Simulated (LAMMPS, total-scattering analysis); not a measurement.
## 55SiO2-30ZrO2-15MgO (mol %): melt, cool and scatter

The run below follows 55SiO2-30ZrO2-15MgO (mol %) down in temperature and asks what total scattering would show at each stop.

Method: classical molecular dynamics (LAMMPS) with the Morse and Coulomb pair potential with partial charges (Pedone, Malavasi, Menziani, Cormack and Segre, J. Phys. Chem. B 110, 11780 (2006)). Composition: Si 19.4, Zr 10.4, Mg 5.4, O 64.9 atom %; 800 atoms.

## The run

The step of 2 fs has to resolve the fastest vibration, that of the lightest atoms and stiffest bonds. The random start is relaxed with capped moves and melted at fixed volume, so that it is forgotten as far as a few ps allow. The hottest part of the cooling also runs at fixed volume, because an open network can foam at zero pressure; below that the barostat finds the density. Long-range Coulomb forces go by PPPM, as in the potential's fit.

The input, in.lmp:

```
# melt and quench of 55SiO2-30ZrO2-15MgO (mol %)
units metal
atom_style charge
boundary p p p
region box block 0 22.2824 0 22.2824 0 22.2824
create_box 4 box
mass 1 28.0850   # Si
mass 2 91.2240   # Zr
mass 3 24.3050   # Mg
mass 4 15.9990   # O
create_atoms 1 random 155 3642 NULL overlap 1.5 maxtry 2000
create_atoms 2 random 83 3649 NULL overlap 1.5 maxtry 2000
create_atoms 3 random 43 3656 NULL overlap 1.5 maxtry 2000
create_atoms 4 random 519 3663 NULL overlap 1.5 maxtry 2000
pair_style hybrid/overlay pedone 5.5 coul/long 8.0
pair_coeff * * coul/long
pair_coeff 1 4 pedone 0.340554 2.006700 2.100000 1   # Si-O
pair_coeff 2 4 pedone 0.206237 2.479675 2.436997 1   # Zr-O
pair_coeff 3 4 pedone 0.038908 2.281000 2.586153 5   # Mg-O
pair_coeff 4 4 pedone 0.042395 1.379316 3.618701 22   # O-O
set type 1 charge 2.4
set type 2 charge 2.4
set type 3 charge 1.2
set type 4 charge -1.2
kspace_style pppm 1.0e-4
neigh_modify delay 0 every 1 check yes
thermo_style custom step time temp pe press density
thermo_modify norm yes
timestep 0.002
thermo 100
minimize 1e-4 1e-4 200 2000
reset_timestep 0
velocity all create 3500 3643 mom yes dist gaussian
fix lim all nve/limit 0.05
fix lan all langevin 3500 3500 0.2 3644 zero yes
thermo 500
run 1000 post no
unfix lim
unfix lan
thermo 1333
fix md all nvt temp 3500 3500 0.2
run 4000 post no
unfix md
thermo 1625
fix md all nvt temp 3500 2200 0.2
run 3250 post no
unfix md
thermo 100
fix md all npt temp 2200 2000 0.2 iso 0 0 2
run 500 post no
unfix md
thermo 1250
fix md all npt temp 2000 2000 0.2 iso 0 0 2
run 2500 post no
unfix md
print "== production at 2000 K"
dump d all custom 200 s0.traj id type xu yu zu
dump_modify d sort id format float %.3f
thermo 100
fix md all npt temp 2000 2000 0.2 iso 0 0 2
run 4000 post no
unfix md
undump d
[... 1 more blocks of the same form, at 900 K ...]
thermo 300
fix md all npt temp 900 300 0.2 iso 0 0 2
run 1500 post no
unfix md
thermo 1250
fix md all npt temp 300 300 0.2 iso 0 0 2
run 2500 post no
unfix md
print "== production at 300 K"
dump d all custom 200 s2.traj id type xu yu zu
dump_modify d sort id format float %.3f
thermo 100
fix md all npt temp 300 300 0.2 iso 0 0 2
run 4000 post no
unfix md
undump d
```

```console
$ lmp -in in.lmp -log none -nocite
```

```text
[a thinned log: between the lines shown up to 5 are left out unmarked, longer gaps are marked]
LAMMPS (22 Jul 2025 - Update 4)
Created orthogonal box = (0 0 0) to (22.2824 22.2824 22.2824)
Created 155 atoms
Created 83 atoms
Created 43 atoms
Created 519 atoms
PPPM initialization ...
  G vector (1/distance) = 0.38026359
  grid = 24 24 24
  estimated relative force accuracy = 6.9755476e-05
   Step          Time           Temp          PotEng         Press         Density
         0   0              0             -1.598471       798785.36      3.1930029
       100   0.2            0             -15.682663     -23087.257      3.1930029
       105   0.21           0             -15.694318     -23309.867      3.1930029
     -1.59847104310164  -15.6930136869565  -15.6943177573279
[... 8 lines left out ...]
      1000   2              1896.1651     -15.575938      6574.5001      3.1930029
[... 8 lines left out ...]
      8125   16.25          2302.9493     -15.541551     -2056.3915      3.1930029
[... 8 lines left out ...]
      8700   17.4           2024.903      -15.58603       2733.1548      3.2797887
[... 7 lines left out ...]
== production at 2000 K (one thermo line in eight is kept)
   Step          Time           Temp          PotEng         Press         Density
[... 8 lines left out ...]
     15250   30.5           1955.5542     -15.621467     -11371.614      3.2384832
[... 8 lines left out ...]
     18000   36             951.93245     -15.785317      14353.871      3.3904187
== production at 900 K (one thermo line in eight is kept)
     22100   44.2           909.92423     -15.786482     -3086.9372      3.3345221
[... 8 lines left out ...]
     25200   50.4           663.74199     -15.823618      3005.7254      3.4003205
[... 8 lines left out ...]
     28500   57             298.60191     -15.879445      2551.5722      3.4270253
Loop time of 10.5126 s on 1 MPI rank(s) for 2500 steps with 800 atoms
== production at 300 K (one thermo line in eight is kept)
   Step          Time           Temp          PotEng         Press         Density
     28500   57             298.60191     -15.879445      2551.5247      3.4270253
     29300   58.6           283.44209     -15.8763        1607.0394      3.4109598
     30100   60.2           299.97162     -15.87713       3526.179       3.4201795
     30900   61.8           293.31137     -15.877632      2004.5807      3.4240634
     31700   63.4           299.3162      -15.877027     -5991.4266      3.404834
     32500   65             290.10582     -15.877257     -2876.7474      3.4022531
Loop time of 16.9373 s on 1 MPI rank(s) for 4000 steps with 800 atoms
```

It took 2.2 min on 1 thread of Arm Neoverse V2, with other jobs on the host, peak memory 0.1 GiB.

## Analysis

S(Q) is the Faber–Ziman total, Σ ci cj fi fj (Sij − 1)/⟨f⟩² + 1. Below 4 Å⁻¹ the partials are summed on the cell's own reciprocal vectors (from 0.28 Å⁻¹) and folded with a Gaussian of σ = 0.07 Å⁻¹; above it they are transforms of g(r) out to 11.0 Å, tapered over the last 40 %. X-rays take neutral-atom form factors, neutrons coherent lengths (Si 4.15071, Zr 7.16, Mg 5.375, O 5.8037 fm). G(r) = 4πrρ₀[g(r) − 1] carries the resolution of a Lorch-windowed transform up to 30 Å⁻¹. The patterns are simulated, not measured. The potential has fixed partial charges and no three-body term, so angles and changes of cation coordination with composition are its weak points, and some glasses come out too dense. Each stop is averaged over 20 frames.

```csv
T (K),state,density (g/cm³),first clear X-ray maximum (Å⁻¹),its height (X-ray),first clear neutron maximum (Å⁻¹),its height (neutron),Si–O (Å),O around Si,Mg–O (Å),O on one former (%),held,"D over the elements, rough (10⁻⁹ m²/s)"
2000,viscous,3.278,1.85,1.34,1.82,0.91,1.60,3.95,2.02,53.6,pressure,0.12 to 0.78
900,rigid,3.366,2.01,1.30,1.85,0.91,1.60,3.99,2.00,53.0,pressure,-
300,rigid,3.415,2.04,1.47,1.86,0.89,1.60,4.00,2.02,52.8,pressure,-
```

neutron S(Q):

```csv
Q (Å⁻¹),2000 K,900 K,300 K
0.8,0.10,0.09,0.08
1.1,0.18,0.17,0.16
1.4,0.37,0.36,0.34
1.7,0.81,0.75,0.74
2.0,0.77,0.81,0.85
2.3,0.54,0.51,0.51
2.6,0.76,0.75,0.78
2.9,1.12,1.11,1.17
3.2,1.06,1.01,1.02
3.5,1.01,0.97,1.03
3.8,1.01,0.99,0.98
4.1,1.00,1.01,1.04
4.4,1.03,1.03,1.02
4.7,1.09,1.08,1.08
5.0,1.11,1.13,1.14
5.3,1.07,1.08,1.07
5.6,1.00,1.00,0.98
5.9,0.96,0.96,0.95
6.2,0.95,0.96,0.96
6.5,0.94,0.93,0.94
6.8,0.95,0.94,0.94
7.1,0.97,0.97,0.98
7.4,1.00,0.99,0.98
7.7,1.02,1.02,1.01
8.0,1.01,1.02,1.03
8.3,0.99,0.99,1.00
8.6,0.99,0.98,0.97
8.9,1.01,1.00,0.99
```

At 300 K the maxima of S(Q), Q in Å⁻¹ (height), are X-ray: 2.04 (1.47), 4.02 (1.45), 6.26 (1.11), 9.75 (1.13); neutron: 1.86 (0.89), 2.91 (1.17), 4.98 (1.15), 9.61 (1.10). Its shells:

| pair | first peak (Å) | g there | first minimum (Å) | g there | neighbours | X-ray weight (f = Z) | neutron weight |
| --- | --- | --- | --- | --- | --- | --- | --- |
| Si–O | 1.60 | 16.4 | 2.06 | 0.01 | 4.0 O per Si, 1.2 Si per O | 0.17 | 0.19 |
| Mg–O | 2.02 | 5.2 | 2.80 | 0.33 | 4.9 O per Mg, 0.4 Mg per O | 0.04 | 0.07 |
| Zr–O | 2.09 | 11.1 | 2.70 | 0.08 | 5.9 O per Zr, 0.9 Zr per O | 0.27 | 0.18 |
| O–O | 2.62 | 3.3 | 3.84 | 0.64 | 11.2 | 0.17 | 0.45 |
| Mg–Mg | 2.87 | 2.9 | 4.36 | 0.18 | 1.3 | 0.00 | 0.00 |
| Zr–Mg | 3.12 | 3.9 | 4.40 | 0.41 | 1.8 Mg per Zr, 3.5 Zr per Mg | 0.03 | 0.01 |
| Si–Si | 3.15 | 4.1 | 3.48 | 0.15 | 2.3 | 0.05 | 0.02 |
| Si–Mg | 3.24 | 2.5 | 4.08 | 0.58 | 1.1 Mg per Si, 4.0 Si per Mg | 0.02 | 0.01 |
| Zr–Zr | 3.35 | 3.0 | 4.40 | 0.19 | 3.1 | 0.11 | 0.02 |
| Si–Zr | 3.46 | 4.3 | 3.94 | 0.22 | 2.1 Zr per Si, 4.0 Si per Zr | 0.14 | 0.04 |

Bonded neighbours (only these pairs count: cutoffs Si–O 2.06 Å, Zr–O 2.7 Å, Mg–O 2.8 Å): Si: 4 100 %; Zr: 4 1.2 %, 5 16 %, 6 74 %, 7 8.4 %; Mg: 3 2.3 %, 4 34 %, 5 41 %, 6 20 %, 7 2.3 %; O: 2 52 %, 3 42 %, 4 5.8 %. For Mg–O g doesn't fall to zero at the cutoff, so those shares hang on where it is put. Bridging oxygens per network former of four or fewer bonds: Si: Q0 3.9 %, Q1 23 %, Q2 33 %, Q3 28 %, Q4 13 %. Oxygen by network formers bound (Si, B, P, Ge and Al count): none 14 %, one 53 %, two 33 %. O–Si–O peak at 106°, Si–O–Si peak at 154° and O–Zr–O peak at 86°. These counts come from 4 frames.

The tapered transform alone would put 1.10 at the neutron maximum of 2.91 Å⁻¹, where the reciprocal vectors give 1.17; the two routes agree.

**Reading.** From 2000 to 300 K the sample goes from a slowly flowing liquid to rigid on the time of the run, and the density goes from 3.278 to 3.415 g/cm³. The first Si–O shell holds 4.0 O at 1.60 Å, and g falls to nearly zero behind it. The first Mg–O shell holds 4.9 O at 2.02 Å. Anions around each cation, with the position of the first peak: Zr 5.9 (Zr–O 2.09 Å, to 2.70 Å), Mg 4.9 (Mg–O 2.02 Å, to 2.80 Å) and Si 4.0 (Si–O 1.60 Å, to 2.06 Å). The weights that differ most between the probes (X-ray, neutron): O–O 0.17 and 0.45, Si–Zr 0.14 and 0.04 and Zr–Zr 0.11 and 0.02. At 2.91 Å⁻¹ neutrons show a peak (1.17) where X-rays give 0.55: term by term, w(S − 1) with f = Z as a rough X-ray weight: O–O +0.58 against +0.22, Si–Zr -0.06 against -0.23 and Zr–Zr -0.03 against -0.18 (neutron against X-ray). The first neutron maximum, at 1.86 Å⁻¹, has Q r₁ = 3.0, far below the 7.7 of dense packing: it marks order on a period of 3.4 Å, between structural units. The quench is many orders of magnitude faster than melt spinning, so the glass is little relaxed.

[Logs are printed without paths, hosts, clocks, repeated set-up lines and the standing remarks that a program may print on its own settings, such as how far it seeks lower states.]
